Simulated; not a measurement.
## P (Cmce, 4 atoms in the cell): mode 5 B1g against volume, fitted and tested on a withheld row

System: P (Cmce, 4 atoms in the cell), 4 P in the cell. From the study “P (Cmce, 4 atoms in the cell): zone-centre modes under pressure”.

Method: DFT PBE+D3(BJ), scalar-relativistic, plane waves, PAW; PAW set soft_1. Settings shared by all rows: cutoff 420 eV. These are harmonic frequencies at zero temperature: anharmonic shifts, linewidths and thermal expansion are left out. Only the zone centre was solved, so an instability at another wavevector cannot show here.

Each mode is tracked from rest by its pattern, and modes that stay within 0.3 cm⁻¹ of each other stand once; shape and atoms are relaxed in each cell where symmetry leaves them free; all runs use 16×16×12 k points and Methfessel-Paxton smearing of 0.2 eV.

The table, with one value held back:

| volume (Å³/atom) | mode 5 B1g (cm⁻¹) |
| --- | --- |
| 15.88 | 171.27 |
| 16.233 | 173.49 |
| 16.586 | ? |
| 16.938 | 178.01 |
| 17.291 | 179.69 |
| 17.468 | 180.37 |
| 17.644 | 180.97 |
| 17.997 | 182.01 |
| 18.35 | 182.92 |
| 18.703 | 183.75 |

**Question.** What mode 5 B1g should the row at volume = 16.586 Å³/atom hold? Fit a suitable law to the other rows.

**Law.** A mode obeys ln ω = const − γ ln V where its Grüneisen parameter γ is constant; over this range γ drifts, so a cubic in u = ln(V/17.468) is fitted. In symbols, ln ω = c0 + c1 u + c2 u² + c3 u³, with mode 5 B1g in cm⁻¹.

**Fit.** Least squares on 9 rows gives c0 = 5.19472, c1 = 0.38325, c2 = -1.6909 and c3 = 0.33601.

```csv
volume (Å³/atom),ln ω,computed,fit,computed − fit
15.88,5.1432,171.27,171.150,0.120
16.233,5.1561,173.49,173.711,-0.221
16.938,5.1818,178.01,177.913,0.097
17.291,5.1912,179.69,179.584,0.106
17.468,5.1950,180.37,180.318,0.052
17.644,5.1983,180.97,180.981,-0.011
17.997,5.2041,182.01,182.119,-0.109
18.35,5.2090,182.92,183.009,-0.089
18.703,5.2136,183.75,183.666,0.084
```

At u = 0 the slope gives γ = −c1 = -0.383, and γ changes by −2 c2 = 3.38 per unit of ln V.

**Prediction.** At volume = 16.586 Å³/atom, the fit gives ln ω = 5.1703, so the law predicts 175.964 cm⁻¹. The computed value is 175.84 cm⁻¹, 0.124 below the prediction (0.1 % of it). The row lies between fitted rows, so this is an interpolation.

Measured cost of this study's runs, whether or not they are used above (PBE+D3(BJ), P, 4 atoms, cutoff 420 eV), all on 4 threads of Intel Xeon 6975P-C (Granite Rapids), shared host:

| run | k-mesh | runs | wall time |
| --- | --- | --- | --- |
| cell relaxation | 12×12×8 | 1 | 16 s |
| cell relaxation | 14×14×10 | 1 | 11 s |
| cell relaxation | 16×16×12 | 10 | 22 to 38 s each |
| DFPT phonons | 16×16×12 | 10 | 35 to 48 s each |

[Logs are printed without paths, hosts, clocks, repeated set-up lines and the standing remarks that a program may print on its own settings, such as how far it seeks lower states.]

[Hosts, paths, dates, database ids (printed as entryN), source tags and the programs' standing remarks are cut or masked in the printed files.]
